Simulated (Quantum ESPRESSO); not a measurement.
## PbS (Galena): converging a phonon run

Wanted: convergence of the phonon frequencies of PbS (Galena).

Main program and level: Quantum ESPRESSO 7.5; DFT LDA, scalar-relativistic, plane waves, PseudoDojo norm-conserving pseudopotentials.

The database entry behind the starting cell differs from later determinations by our own check (about 0.1 % short), so it need not match the best structure at ambient conditions.

## 1. Starting point

The structure is cubic, space group Fm-3m (No. 225). Conventional cell: a = 5.931 Å, b = 5.931 Å, c = 5.931 Å, α = 90.00°, β = 90.00°, γ = 90.00°. Nearest to Pb lie 6 S at 2.97 Å. Nearest to S lie 6 Pb at 2.97 Å. Farther neighbours and most contacts between anions are not listed.

Coordinates:

```cif
data_structure
_symmetry_space_group_name_H-M 'P 1'
_symmetry_Int_Tables_number 1
_cell_length_a 4.1942
_cell_length_b 4.1942
_cell_length_c 4.1942
_cell_angle_alpha 60.000
_cell_angle_beta 60.000
_cell_angle_gamma 60.000
_cell_volume 52.17
loop_
_atom_site_label
_atom_site_type_symbol
_atom_site_fract_x
_atom_site_fract_y
_atom_site_fract_z
_atom_site_occupancy
Pb1 Pb 0.00000 0.00000 0.00000 1
S2 S 0.50000 0.50000 0.50000 1
```

## 2. A probe with smearing

Before anything dear is run, a loose run with smearing shows whether this is a metal and how far the cell is from rest.

The input, probe.in:

```
&control
   calculation = 'scf'
   prefix = 'x'
   outdir = './tmp'
   pseudo_dir = './pseudo'
   tprnfor = .true.
   tstress = .true.
   verbosity = 'high'
/
&system
   ibrav = 2
   celldm(1) = 11.20891051
   nat = 2
   ntyp = 2
   ecutwfc = 56.0
   occupations = 'smearing'
   smearing = 'gaussian'
   degauss = 0.01
/
&electrons
   conv_thr = 1.0d-07
   mixing_beta = 0.7
   electron_maxstep = 100
/
ATOMIC_SPECIES
 Pb    207.2000  Pb.upf
 S      32.0600  S.upf
ATOMIC_POSITIONS crystal
 Pb     0.000000000   0.000000000   0.000000000
 S      0.500000000   0.500000000   0.500000000
K_POINTS automatic
 6 6 6 0 0 0
```

Run with:

```sh
> OMP_NUM_THREADS=1 mpirun -n 8 pw.x -nk 8 -in probe.in > probe.out
```

What it wrote:

```text
[banners, grids, parts of the stress and lines that vanish by symmetry left out]
Program PWSCF v.7.5
     bravais-lattice index     =            2
     lattice parameter (alat)  =      11.2089  a.u.
[...]
kinetic-energy cutoff     =      56.0000  Ry
     charge density cutoff     =     224.0000  Ry
     scf convergence threshold =      1.0E-07
[...]
Exchange-correlation= SLA  PW   NOGX NOGC
                           (   1   4   0   0   0   0   0)
[...]
48 Sym. Ops., with inversion, found
[...]
(     0          1          0      )
                  (     0          0          1      )
[...]
(  0.0000000  1.0000000  0.0000000 )
                  (  0.0000000  0.0000000  1.0000000 )
[...]
(     1          0         -1      )
                  (     0          0         -1      )
[...]
(  0.0000000 -1.0000000  0.0000000 )
[...]
(     0          1         -1      )
                  (     0          1          0      )
[...]
( -1.0000000  0.0000000  0.0000000 )
                  (  0.0000000  1.0000000  0.0000000 )
[...]
number of k points=    16  Gaussian smearing, width (Ry)=  0.0100
[...]
End of self-consistent calculation
[...]
the Fermi energy is     8.4878 ev
!    total energy              =    -162.71672653 Ry
[...]
convergence has been achieved in   7 iterations
[...]
atom    1 type  1   force =    -0.00000000   -0.00000000   -0.00000000
     atom    2 type  2   force =     0.00000000    0.00000000    0.00000000
[...]
Total force =     0.000000     Total SCF correction =     0.000000
[...]
total   stress  (Ry/bohr**3)                   (kbar)     P=      -26.57
[...]
XML data file, charge density, pseudopotentials, collected wavefunctions

   JOB DONE.
```

Elapsed: 1.7 s, on 8 MPI ranks of Arm Neoverse V2, shared host; 13 s of CPU time.

Read from the output:

```yaml
volume_per_atom: 26.09 Å³
pressure: -2.657 GPa
gap_on_the_k_mesh: 0.2439 eV
```

A gap of 0.24 eV on this mesh is too small to trust, so smearing is kept; the start stands at -2.7 GPa.

## 3. Relaxation

The relaxation runs at a cutoff a fifth above that of the response, since stress converges more slowly with the basis than frequencies do. Forces and stress are brought to rest with tight thresholds.

The input, relax.in:

```
&control
   calculation = 'vc-relax'
   prefix = 'x'
   outdir = './tmp'
   pseudo_dir = './pseudo'
   tprnfor = .true.
   tstress = .true.
   forc_conv_thr = 2.0d-05
   etot_conv_thr = 1.0d-07
   nstep = 40
/
&system
   ibrav = 2
   celldm(1) = 11.20891051
   nat = 2
   ntyp = 2
   ecutwfc = 67
   occupations = 'smearing'
   smearing = 'gaussian'
   degauss = 0.002
/
&electrons
   conv_thr = 1.0d-11
   mixing_beta = 0.7
   electron_maxstep = 100
/
&ions
/
&cell
   press_conv_thr = 0.2
/
ATOMIC_SPECIES
 Pb    207.2000  Pb.upf
 S      32.0600  S.upf
ATOMIC_POSITIONS crystal
 Pb     0.000000000   0.000000000   0.000000000
 S      0.500000000   0.500000000   0.500000000
K_POINTS automatic
 12 12 12 0 0 0
```

Run with:

```sh
> OMP_NUM_THREADS=1 mpirun -n 8 pw.x -nk 8 -in relax.in > relax.out
```

What it wrote:

```text
[banners, grids, parts of the stress and lines that vanish by symmetry left out]
[banner, memory and clock lines left out]
Program PWSCF v.7.5

[...]
kinetic-energy cutoff     =      67.0000  Ry
     charge density cutoff     =     268.0000  Ry
     scf convergence threshold =      1.0E-11
[...]
energy convergence thresh.=      1.0E-07
     force convergence thresh. =      2.0E-05
     press convergence thresh. =      2.0E-01
     Exchange-correlation= SLA  PW   NOGX NOGC
                           (   1   4   0   0   0   0   0)
[...]
48 Sym. Ops., with inversion, found
[...]
number of k points=    72  Gaussian smearing, width (Ry)=  0.0020
[...]
End of self-consistent calculation
[...]
the Fermi energy is     8.4882 ev
!    total energy              =    -162.71653552 Ry
[...]
convergence has been achieved in  10 iterations
[...]
atom    1 type  1   force =     0.00000000    0.00000000    0.00000000
     atom    2 type  2   force =     0.00000000    0.00000000    0.00000000
     Total force =     0.000000     Total SCF correction =     0.000000
[...]
total   stress  (Ry/bohr**3)                   (kbar)     P=      -25.70
[...]
number of bfgs steps    =   0
[...]
CELL_PARAMETERS (alat= 11.20891051)
[...]
ATOMIC_POSITIONS (crystal)
Pb               0.0000000000        0.0000000000        0.0000000000
S                0.5000000000        0.5000000000        0.5000000000
[...]
New effective cutoffs (rho, wfc):  270.07   67.58
[...]
End of self-consistent calculation
[...]
the Fermi energy is     8.6939 ev
!    total energy              =    -162.71722594 Ry
[...]
convergence has been achieved in   7 iterations
[...]
atom    1 type  1   force =     0.00000000    0.00000000    0.00000000
     atom    2 type  2   force =     0.00000000    0.00000000    0.00000000
     Total force =     0.000000     Total SCF correction =     0.000000
[...]
total   stress  (Ry/bohr**3)                   (kbar)     P=      -18.43
[...]
number of bfgs steps    =   1
[...]
CELL_PARAMETERS (alat= 11.20891051)
[...]
ATOMIC_POSITIONS (crystal)
Pb               0.0000000000        0.0000000000        0.0000000000
S                0.5000000000        0.5000000000        0.5000000000
[...]
New effective cutoffs (rho, wfc):  273.66   68.48
[...]
End of self-consistent calculation
[...]
the Fermi energy is     9.0058 ev
!    total energy              =    -162.71781076 Ry
[...]
convergence has been achieved in   9 iterations
[...]
atom    1 type  1   force =     0.00000000    0.00000000    0.00000000
     atom    2 type  2   force =     0.00000000   -0.00000000   -0.00000000
     Total force =     0.000000     Total SCF correction =     0.000000
[...]
total   stress  (Ry/bohr**3)                   (kbar)     P=       -6.61
[...]
number of bfgs steps    =   2
[...]
CELL_PARAMETERS (alat= 11.20891051)
[...]
ATOMIC_POSITIONS (crystal)
[...]
New effective cutoffs (rho, wfc):  275.66   68.98
[...]
End of self-consistent calculation
[...]
the Fermi energy is     9.1805 ev
!    total energy              =    -162.71789034 Ry
[...]
convergence has been achieved in   8 iterations
[...]
atom    1 type  1   force =     0.00000000    0.00000000    0.00000000
     atom    2 type  2   force =     0.00000000    0.00000000    0.00000000
     Total force =     0.000000     Total SCF correction =     0.000000
[...]
total   stress  (Ry/bohr**3)                   (kbar)     P=        0.34
[...]
number of bfgs steps    =   3
[...]
CELL_PARAMETERS (alat= 11.20891051)
[...]
ATOMIC_POSITIONS (crystal)
[...]
New effective cutoffs (rho, wfc):  275.56   68.95
[...]
End of self-consistent calculation
[...]
the Fermi energy is     9.1721 ev
!    total energy              =    -162.71789054 Ry
[...]
convergence has been achieved in   7 iterations
[...]
atom    1 type  1   force =     0.00000000    0.00000000    0.00000000
     atom    2 type  2   force =     0.00000000    0.00000000    0.00000000
     Total force =     0.000000     Total SCF correction =     0.000000
[...]
total   stress  (Ry/bohr**3)                   (kbar)     P=       -0.00
[...]
number of bfgs steps    =   4
[...]
small trust_radius: resetting bfgs history
[...]
CELL_PARAMETERS (alat= 11.20891051)
[...]
ATOMIC_POSITIONS (crystal)
[...]
New effective cutoffs (rho, wfc):  275.56   68.95
[...]
End of self-consistent calculation
[...]
the Fermi energy is     9.1721 ev
!    total energy              =    -162.71789054 Ry
[...]
convergence has been achieved in   3 iterations
[...]
atom    1 type  1   force =     0.00000000    0.00000000   -0.00000000
     atom    2 type  2   force =    -0.00000000   -0.00000000   -0.00000000
     Total force =     0.000000     Total SCF correction =     0.000000
[...]
total   stress  (Ry/bohr**3)                   (kbar)     P=       -0.00
[...]
bfgs converged in   6 scf cycles and   5 bfgs steps
[...]
End of BFGS Geometry Optimization
     Final enthalpy           =    -162.7178905394 Ry
     File ./tmp/x.bfgs deleted, as requested
[...]
CELL_PARAMETERS (alat= 11.20891051)
[...]
ATOMIC_POSITIONS (crystal)
Pb              -0.0000000000        0.0000000000       -0.0000000000
S                0.5000000000        0.5000000000        0.5000000000
[...]
Final scf calculation at the relaxed structure.
[...]
kinetic-energy cutoff     =      67.0000  Ry
     charge density cutoff     =     268.0000  Ry
     scf convergence threshold =      1.0E-13
[...]
press convergence thresh. =      2.0E-01
     Exchange-correlation= SLA  PW   NOGX NOGC
                           (   1   4   0   0   0   0   0)
[...]
48 Sym. Ops., with inversion, found
[...]
number of k points=    72  Gaussian smearing, width (Ry)=  0.0020
[...]
c_bands:  1 eigenvalues not converged
     c_bands:  1 eigenvalues not converged
[...]
End of self-consistent calculation
[...]
the Fermi energy is     9.1721 ev
!    total energy              =    -162.71789001 Ry
[...]
convergence has been achieved in  10 iterations
[...]
atom    1 type  1   force =    -0.00000000    0.00000000   -0.00000000
     atom    2 type  2   force =     0.00000000    0.00000000    0.00000000
     Total force =     0.000000     Total SCF correction =     0.000000
[...]
total   stress  (Ry/bohr**3)                   (kbar)     P=       -0.01
[...]
XML data file, charge density, pseudopotentials, collected wavefunctions
```

The job ended after 45 s (8 MPI ranks; 5.9 min of CPU time).

Relaxation path:

| step | energy less that of the first step (eV) | largest force (eV/Å) | pressure (GPa) | volume (Å³) |
| --- | --- | --- | --- | --- |
| 1 | 0.0000 | 0.0000 | -2.57 | 52.17 |
| 2 | -0.0094 | 0.0000 | -1.84 | 51.49 |
| 3 | -0.0174 | 0.0000 | -0.66 | 50.48 |
| 4 | -0.0184 | 0.0000 | 0.03 | 49.93 |
| 5 | -0.0184 | 0.0000 | 0.00 | 49.96 |
| 6 | -0.0184 | 0.0000 | 0.00 | 49.96 |
| 7 | -0.0184 | 0.0000 | 0.00 | 49.96 |

| conventional cell, symmetrised | before | after | change |
| --- | --- | --- | --- |
| a (Å) | 5.931 | 5.846 | -1.4 % |
| b (Å) | 5.931 | 5.846 | -1.4 % |
| c (Å) | 5.931 | 5.846 | -1.4 % |
| volume (Å³/atom) | 26.09 | 24.98 | -4.2 % |

The relaxed structure:

```
Pb S
1.0
    -2.92322    0.00000    2.92322
     0.00000    2.92322    2.92322
    -2.92322    2.92322    0.00000
Pb S
1 1
Direct
  0.00000 0.00000 0.00000
  0.50000 0.50000 0.50000
```

The last row of the table of steps is pw.x's closing run on a basis chosen anew for the final cell, so its energy can jump.

This step gave:

- volume per atom: 24.98 Å³
- pressure: -0.001 GPa
- gap on the k-mesh: 0.07800 eV

The volume changes by -4.2 % from the cell with which this run began.

## 4. Self-consistent run for the response

The response is built on this ground state, so it is converged far tighter than an energy would need. Smearing stays on, as the first look found no gap above 0.3 eV.

The input, scf.in:

```
&control
   calculation = 'scf'
   prefix = 'x'
   outdir = './tmp'
   pseudo_dir = './pseudo'
   tprnfor = .true.
   tstress = .true.
/
&system
   ibrav = 2
   celldm(1) = 11.04818726
   nat = 2
   ntyp = 2
   ecutwfc = 56.0
   occupations = 'smearing'
   smearing = 'gaussian'
   degauss = 0.002
/
&electrons
   conv_thr = 1.0d-12
   mixing_beta = 0.7
   electron_maxstep = 100
/
ATOMIC_SPECIES
 Pb    207.2000  Pb.upf
 S      32.0600  S.upf
ATOMIC_POSITIONS crystal
 Pb     0.000000000   0.000000000   0.000000000
 S      0.500000000   0.500000000   0.500000000
K_POINTS automatic
 12 12 12 0 0 0
```

Run with:

```sh
> OMP_NUM_THREADS=1 mpirun -n 8 pw.x -nk 8 -in scf.in > scf.out
```

What it wrote:

```text
[banners, grids, parts of the stress and lines that vanish by symmetry left out]
[banner, memory and clock lines left out]
Program PWSCF v.7.5

[...]
kinetic-energy cutoff     =      56.0000  Ry
     charge density cutoff     =     224.0000  Ry
     scf convergence threshold =      1.0E-12
[...]
Exchange-correlation= SLA  PW   NOGX NOGC
                           (   1   4   0   0   0   0   0)
[...]
48 Sym. Ops., with inversion, found
[...]
number of k points=    72  Gaussian smearing, width (Ry)=  0.0020
[...]
End of self-consistent calculation
[...]
the Fermi energy is     9.1721 ev
!    total energy              =    -162.71784847 Ry
[...]
convergence has been achieved in  11 iterations
[...]
atom    1 type  1   force =     0.00000000    0.00000000    0.00000000
     atom    2 type  2   force =     0.00000000    0.00000000    0.00000000
     Total force =     0.000000     Total SCF correction =     0.000000
[...]
total   stress  (Ry/bohr**3)                   (kbar)     P=       -0.05
[...]
XML data file, charge density, pseudopotentials, collected wavefunctions
```

Wall time 6.3 s (8 MPI ranks).

Numbers from this step:

```
pressure          : -0.005 GPa
gap on the k-mesh : 0.07790 eV
```

The cell stands at -0.005 GPa, close enough for phonons.

## 5. Linear response at Γ

At q = 0 one unit cell holds all displacements; symmetry groups them into irreducible representations that are solved one by one. With smeared occupations no response to a homogeneous field can be asked.

The input, ph.in:

```
phonons
&inputph
   prefix = 'x'
   outdir = './tmp'
   fildyn = 'g.dyn'
   tr2_ph = 1.0d-18
   alpha_mix(1) = 0.4
   nmix_ph = 8
/
0.000000000000 0.000000000000 0.000000000000
```

Run with:

```sh
> OMP_NUM_THREADS=1 mpirun -n 8 ph.x -nk 8 -in ph.in > ph.out
```

What it wrote:

```text
[banners, grids, parts of the stress and lines that vanish by symmetry left out]
[banner, memory and clock lines left out]
Program PHONON v.7.5

     ./tmp/x.save/

     IMPORTANT: XC functional enforced from input :
     Exchange-correlation= PW
                           (   1   4   0   0   0   0   0)
     Any further DFT definition will be discarded
     Please, verify this is what you really want

     G-vector sticks info

     Reading collected, re-writing distributed wavefunctions in ./tmp/

     Number and degeneracy of irreps per q-point
       N         xq(1)         xq(2)         xq(3)   N irreps
       1   0.000000000   0.000000000   0.000000000       2
        3   3

     Calculation of q =    0.0000000   0.0000000   0.0000000

     phonons

     bravais-lattice index     =            2
     lattice parameter (alat)  =      11.0482  a.u.
     unit-cell volume          =     337.1422 (a.u.)^3
     number of atoms/cell      =            2
     number of atomic types    =            2
     kinetic-energy cut-off    =      56.0000  Ry
     charge density cut-off    =     224.0000  Ry
     convergence threshold     =      1.0E-18
     beta                      =       0.4000
     number of iterations used =            8
     Exchange-correlation= PW
                           (   1   4   0   0   0   0   0)

     celldm(1)=   11.04819  celldm(2)=    0.00000  celldm(3)=    0.00000
     celldm(4)=    0.00000  celldm(5)=    0.00000  celldm(6)=    0.00000

     crystal axes: (cart. coord. in units of alat)
               a(1) = ( -0.5000  0.0000  0.5000 )
               a(2) = (  0.0000  0.5000  0.5000 )
               a(3) = ( -0.5000  0.5000  0.0000 )

     reciprocal axes: (cart. coord. in units 2 pi/alat)
               b(1) = ( -1.0000 -1.0000  1.0000 )
               b(2) = (  1.0000  1.0000  1.0000 )
               b(3) = ( -1.0000  1.0000 -1.0000 )

     Atoms inside the unit cell:

     Cartesian axes

     site n.  atom      mass           positions (alat units)
        1  Pb    207.2000   tau(    1) = (    0.00000    0.00000    0.00000  )
        2  S      32.0600   tau(    2) = (   -0.50000    0.50000    0.50000  )

     Computing dynamical matrix for
                    q = (   0.0000000   0.0000000   0.0000000 )

     49 Sym.Ops. (with q -> -q+G )

     G cutoff =  692.5806  (  19195 G-vectors)     FFT grid: ( 40, 40, 40)

     number of k points=    72  Gaussian smearing, width (Ry)=  0.0020
                       cart. coord. in units 2pi/alat
        k(    1) = (   0.0000000   0.0000000   0.0000000), wk =   0.0011574
        k(    2) = (  -0.0833333   0.0833333  -0.0833333), wk =   0.0092593
        k(    3) = (  -0.1666667   0.1666667  -0.1666667), wk =   0.0092593
        [... further k-points left out ...]

     PseudoPot. # 1 for Pb read from file:
     ./pseudo/Pb.upf
     Pseudo is Norm-conserving + core correction, Zval = 14.0
     Using radial grid of 1638 points,  6 beta functions with:
                l(1) =   0
                l(2) =   0
                l(3) =   1
                l(4) =   1
                l(5) =   2
                l(6) =   2

     PseudoPot. # 2 for S  read from file:
     ./pseudo/S.upf
     Pseudo is Norm-conserving + core correction, Zval =  6.0
     Using radial grid of 1132 points,  6 beta functions with:
                l(1) =   0
                l(2) =   0
                l(3) =   1
                l(4) =   1
                l(5) =   2
                l(6) =   2

     Mode symmetry, O_h (m-3m)  point group:

     Atomic displacements:
     There are    2 irreducible representations

     Representation     1      3 modes -  To be done

     Representation     2      3 modes -  To be done

     Alpha used in Ewald sum =   2.2000

     Representation #   1 modes #   1   2   3

     Self-consistent Calculation
      iter #   1   av.it.:   6.4
      thresh= 1.000E-02 alpha_mix =  0.400 |ddv_scf|^2 =  2.018E-07
      iter #   2   av.it.:  13.5
      thresh= 4.492E-05 alpha_mix =  0.400 |ddv_scf|^2 =  7.380E-09
      iter #   3   av.it.:  13.7
      thresh= 8.591E-06 alpha_mix =  0.400 |ddv_scf|^2 =  7.645E-10
      iter #   4   av.it.:  13.0
      thresh= 2.765E-06 alpha_mix =  0.400 |ddv_scf|^2 =  8.542E-11
      iter #   5   av.it.:  13.4
      thresh= 9.242E-07 alpha_mix =  0.400 |ddv_scf|^2 =  7.160E-13
      iter #   6   av.it.:  14.3
      thresh= 8.462E-08 alpha_mix =  0.400 |ddv_scf|^2 =  4.910E-15
      iter #   7   av.it.:  13.5
      thresh= 7.007E-09 alpha_mix =  0.400 |ddv_scf|^2 =  7.605E-16
      iter #   8   av.it.:  14.6
      thresh= 2.758E-09 alpha_mix =  0.400 |ddv_scf|^2 =  1.702E-18
      iter #   9   av.it.:  14.2
      thresh= 1.305E-10 alpha_mix =  0.400 |ddv_scf|^2 =  1.144E-19

     End of self-consistent calculation

     Convergence has been achieved

     Representation #   2 modes #   4   5   6

     Self-consistent Calculation
      iter #   1   av.it.:   9.3
      thresh= 1.000E-02 alpha_mix =  0.400 |ddv_scf|^2 =  2.901E-06
      iter #   2   av.it.:  14.2
      thresh= 1.703E-04 alpha_mix =  0.400 |ddv_scf|^2 =  1.340E-08
      iter #   3   av.it.:  13.5
      thresh= 1.158E-05 alpha_mix =  0.400 |ddv_scf|^2 =  2.467E-09
      iter #   4   av.it.:  13.9
      thresh= 4.967E-06 alpha_mix =  0.400 |ddv_scf|^2 =  1.454E-10
      iter #   5   av.it.:  13.8
      thresh= 1.206E-06 alpha_mix =  0.400 |ddv_scf|^2 =  4.454E-12
      iter #   6   av.it.:  13.6
      thresh= 2.110E-07 alpha_mix =  0.400 |ddv_scf|^2 =  1.739E-14
      iter #   7   av.it.:  13.0
      thresh= 1.319E-08 alpha_mix =  0.400 |ddv_scf|^2 =  3.411E-15
      iter #   8   av.it.:  13.5
      thresh= 5.840E-09 alpha_mix =  0.400 |ddv_scf|^2 =  6.634E-18
      iter #   9   av.it.:  14.1
      thresh= 2.576E-10 alpha_mix =  0.400 |ddv_scf|^2 =  5.620E-19

     End of self-consistent calculation

     Convergence has been achieved

     Number of q in the star =    1
     List of q in the star:
          1   0.000000000   0.000000000   0.000000000

     Diagonalizing the dynamical matrix

     q = (    0.000000000   0.000000000   0.000000000 )

 **************************************************************************
     freq (    1) =      -0.038277 [THz] =      -1.276771 [cm-1]
     freq (    2) =      -0.038277 [THz] =      -1.276771 [cm-1]
     freq (    3) =      -0.038277 [THz] =      -1.276771 [cm-1]
     freq (    4) =       2.079441 [THz] =      69.362676 [cm-1]
     freq (    5) =       2.079441 [THz] =      69.362676 [cm-1]
     freq (    6) =       2.079441 [THz] =      69.362676 [cm-1]
 **************************************************************************

     Mode symmetry, O_h (m-3m)  point group:

     freq (   1-   3) =         -1.3  [cm-1]   --> T_1u G_15  G_4- I
     freq (   4-   6) =         69.4  [cm-1]   --> T_1u G_15  G_4- I
```

Wall time 80 s (8 MPI ranks).

Read from the output:

- largest acoustic frequency at the zone centre before the sum rule: -1.28 cm⁻¹
- highest optical zone-centre mode (no LO-TO term): 69.36 cm⁻¹
- lowest optical zone-centre mode: 69.36 cm⁻¹

The acoustic modes at Γ come out as far as 1.3 cm⁻¹ from zero, where they should vanish, a small numerical error.

(Continued in part 2 of 7.)

[Host names and launcher messages were left out of these logs when they were recorded.]

[Logs are printed without paths, hosts, clocks, repeated set-up lines and the standing remarks that a program may print on its own settings, such as how far it seeks lower states.]

[Hosts, paths, dates, database ids (printed as entryN), source tags and the programs' standing remarks are cut or masked in the printed files.]
